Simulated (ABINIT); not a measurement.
# A GW chain in ABINIT: CsI (Pm-3m)

Wanted: ground state, empty states, screening and self-energy for CsI (Pm-3m).

Calculated with ABINIT 10.8.3; PBE and many-body steps on it, plane waves.

Report form: the programs' logs are mostly left out.

## Step 1: Starting point

It takes space group Pm-3m (No. 221, cubic). The conventional cell has a = 4.567 Å, b = 4.567 Å, c = 4.567 Å, α = 90.00°, β = 90.00°, γ = 90.00°. Nearest to Cs lie 8 I at 3.95 Å. I has 8 Cs at 3.95 Å nearest. Farther neighbours and most contacts between anions are not listed.

The cell and positions come from the Crystallography Open Database and are kept as given unless a step says otherwise. Spin-orbit coupling is left out unless a step names it.

## Step 2: Ground state

This step: ABINIT 10.8.3; DFT, PBE, plane waves, norm-conserving pseudopotentials.

The ground-state density comes first.

run.abi

```
acell 3*1.0 Angstrom
rprim 
  4.566700000000 0.000000000000 0.000000000000
  0.000000000000 4.566700000000 0.000000000000
  0.000000000000 0.000000000000 4.566700000000
ntypat 2
znucl 55 53
natom 2
typat 1 2
xred 
  0.000000000000 0.000000000000 0.000000000000
  0.500000000000 0.500000000000 0.500000000000
pp_dirpath "pseudos"
pseudos "Cs.upf, I.upf"
ecut 31
ngkpt 4 4 4
nshiftk 1
shiftk 0 0 0
kptopt 1
chksymbreak 0
nband 13
occopt 1
tolvrs 1e-10
nstep 60
prtwf 0
optforces 0
optstress 0
indata_prefix "in"
outdata_prefix "out"
tmpdata_prefix "tmp"
```

Command:

```bash
$ OMP_NUM_THREADS=1 mpirun -n 8 abinit run.abi > log
```

The job ended after 10 s (8 MPI ranks of Intel Xeon Platinum 8259CL at 2.50GHz (Skylake/Cascade Lake), shared host; peak memory 0.72 GiB; 77 s of CPU time).

Numbers from this step:

* total energy: -991.2162 eV
* gap: 3.883 eV
* k of the valence top: 0.5, 0.5, 0
* k of the conduction bottom: 0, 0, 0
* least direct gap: 3.969 eV

The gap is indirect, with the least direct gap 0.09 eV higher.

## Step 3: Empty states on the mesh, 4×4×4 mesh, 170 bands

The sums over transitions need many empty states on a uniform mesh; this step solves for them.

Edit run.abi of step 2 so:

```diff
@@ -20,9 +20,10 @@
 chksymbreak 0
-nband 13
+irdden 1
+istwfk *1
+nband 170
+prtvol 0
+optdriver 6
+gwr_task "HDIAGO"
+paral_kgb 0
 occopt 1
-tolvrs 1e-10
-nstep 60
-prtwf 0
-optforces 0
-optstress 0
 indata_prefix "in"
```

Wall time 3.6 min (8 MPI ranks); peak memory 12 GiB; 29 min of CPU time.

Numbers from this step:

| Item | Value |
| --- | --- |
| gap | 3.883 eV |
| k of the valence top | 0.5, 0.5, 0 |
| k of the conduction bottom | 0, 0, 0 |
| least direct gap | 3.968 eV |
| k points computed | 10 |
| lowest point of the top converged band, above the valence top | 71.8870 eV |

On this mesh the gap is 3.883 eV.

## Step 4: Screening, 4×4×4 mesh, 162 bands, screening to 136.1 eV

The RPA dielectric matrix is built and inverted for each q.

This step: RPA screening on PBE, plane waves, norm-conserving pseudopotentials.

Edit run.abi of step 3 so:

```diff
@@ -20,10 +20,11 @@
 chksymbreak 0
-irdden 1
 istwfk *1
-nband 170
-prtvol 0
-optdriver 6
-gwr_task "HDIAGO"
-paral_kgb 0
 occopt 1
+irdwfk 1
+optdriver 3
+nband 162
+ecuteps 5
+inclvkb 2
+awtr 1
+symchi 1
 indata_prefix "in"
```

It took 67 s on 8 MPI ranks; peak memory 2.2 GiB.

This step gave:

| Item | Value |
| --- | --- |
| ε∞ with local fields, on this mesh, along the program's q direction | 3.123 |
| the same without local fields | 3.803 |
| plasma frequency | 15.22 eV |
| plane waves in the screening matrix | 341 |

Local fields lower ε∞ by 18 %.

## Step 5: Self-energy, 4×4×4 mesh, 162 bands, screening to 136.1 eV

The self-energy is evaluated for the states that the input lists, and the levels follow from it, in one-shot runs by the linearised quasiparticle equation.

This step: G0W0 on PBE, plane waves, norm-conserving pseudopotentials.

Edit run.abi of step 4 so:

```diff
@@ -23,8 +23,17 @@
 irdwfk 1
-optdriver 3
+optdriver 4
 nband 162
+gwcalctyp 0
+ecutsigx 31
+symsigma 1
+nkptgw 2
+kptgw 
+  0.5000000000 0.5000000000 0.0000000000
+  0.0000000000 0.0000000000 0.0000000000
+bdgw 
+  6 10
+  6 11
 ecuteps 5
-inclvkb 2
-awtr 1
-symchi 1
+irdscr 1
+ppmodel 1
 indata_prefix "in"
```

Run time: 27 s. Hardware: 8 MPI ranks; peak memory 2.5 GiB.

This step gave:

```yaml
g0w0_gap_on_the_points_computed: 5.638 eV
starting_gap_on_the_mesh: 3.883 eV
k_of_the_valence_top: 0.5, 0.5, 0
k_of_the_conduction_bottom: 0, 0, 0
z_at_the_valence_top: 0.801
z_at_the_conduction_bottom: 0.844
least_direct_g0w0_gap_on_the_computed_points: 5.735 eV
```

The gap on the mesh goes from 3.88 eV to 5.64 eV, a correction of +1.76 eV.

Limits: finite bands, cutoff and mesh; no spin-orbit coupling. v1 is the top filled band, c1 the lowest empty one. The levels before and after the correction (eV, zero at the valence-band top of each column):

|  | conduction bottom | valence top |
| --- | --- | --- |
| Kohn-Sham | 3.88 | 0.00 |
| G0W0 | 5.64 | 0.00 |

|  | level | energy (eV) |
| --- | --- | --- |
| Kohn-Sham | (0.5 0.5 0) v3-v2 | -0.856 |
| Kohn-Sham | (0.5 0.5 0) v1 | 0.000 |
| Kohn-Sham | (0.5 0.5 0) c1 | 4.255 |
| Kohn-Sham | (0.5 0.5 0) c2 | 4.933 |
| Kohn-Sham | Γ v3-v1 | -0.086 |
| Kohn-Sham | Γ c1 | 3.883 |
| Kohn-Sham | Γ c2-c3 | 4.194 |
| G0W0 | (0.5 0.5 0) v3-v2 | -0.974 |
| G0W0 | (0.5 0.5 0) v1 | 0.000 |
| G0W0 | (0.5 0.5 0) c1 | 6.039 |
| G0W0 | (0.5 0.5 0) c2 | 6.844 |
| G0W0 | Γ v3-v1 | -0.097 |
| G0W0 | Γ c1 | 5.638 |
| G0W0 | Γ c2-c3 | 6.001 |

## Step 6: Where the time went

Times are wall times on 8 MPI ranks of Intel Xeon Platinum 8259CL at 2.50GHz (Skylake/Cascade Lake), shared host, good to a factor of about two.

| step | time | share | memory (GiB) |
| --- | --- | --- | --- |
| ground state | 10 s | 3 % | 0.72 |
| empty states on the mesh | 3.6 min | 68 % | 12 |
| screening | 67 s | 21 % | 2.2 |
| self-energy | 27 s | 8 % | 2.5 |

## Step 7: Outcome

* PBE gap: 3.88 eV, indirect
* G0W0 gap on the mesh: 5.64 eV
* GW settings: 4×4×4 mesh, 162 bands, screening to 136.1 eV, Godby-Needs plasmon pole
* known limits: not at the basis limit; no spin-orbit coupling

In words: G0W0 moves the gap on the mesh from 3.88 eV to 5.64 eV (+1.76 eV), with Z of 0.80 and 0.84 at the edges. Local fields lower the RPA ε∞ on this mesh from 3.80 to 3.12. Only 2 of the mesh's irreducible points were corrected, so a valley elsewhere could overtake. The dearest step here is «empty states on the mesh». Bands and cutoff are finite, so the gap is not at the basis limit. The miss can reach some tenths of an eV and take either sign; the mesh is an error of its own. In the G0W0 run levels were corrected at 2 k points alone, so a gap called «on the mesh» is the least over those, and an edge elsewhere would be missed. The many-body steps are scalar-relativistic: spin-orbit coupling is not in them.

[Paths, hosts, dates, memory and timing lines, banners, echoed tables and standing remarks are left out of the program output.]

[Logs are printed without paths, hosts, clocks, repeated set-up lines and the standing remarks that a program may print on its own settings, such as how far it seeks lower states.]

[Runs of the session that timed out or met a known fault of the program may be left out.]

[Hosts, paths, dates, database ids (printed as entryN), source tags and the programs' standing remarks are cut or masked in the printed files.]

[G0W0 gaps are taken among the corrected bands and points alone; a level outside them can change the order at an edge.]

[Where the unnamed code stands beside ABINIT at settings called matched, ABINIT's density can come from a denser mesh and the files from another edition; pairs whose starting gaps differed by over 0.03 eV were left out, so agreement reads better than it is.]
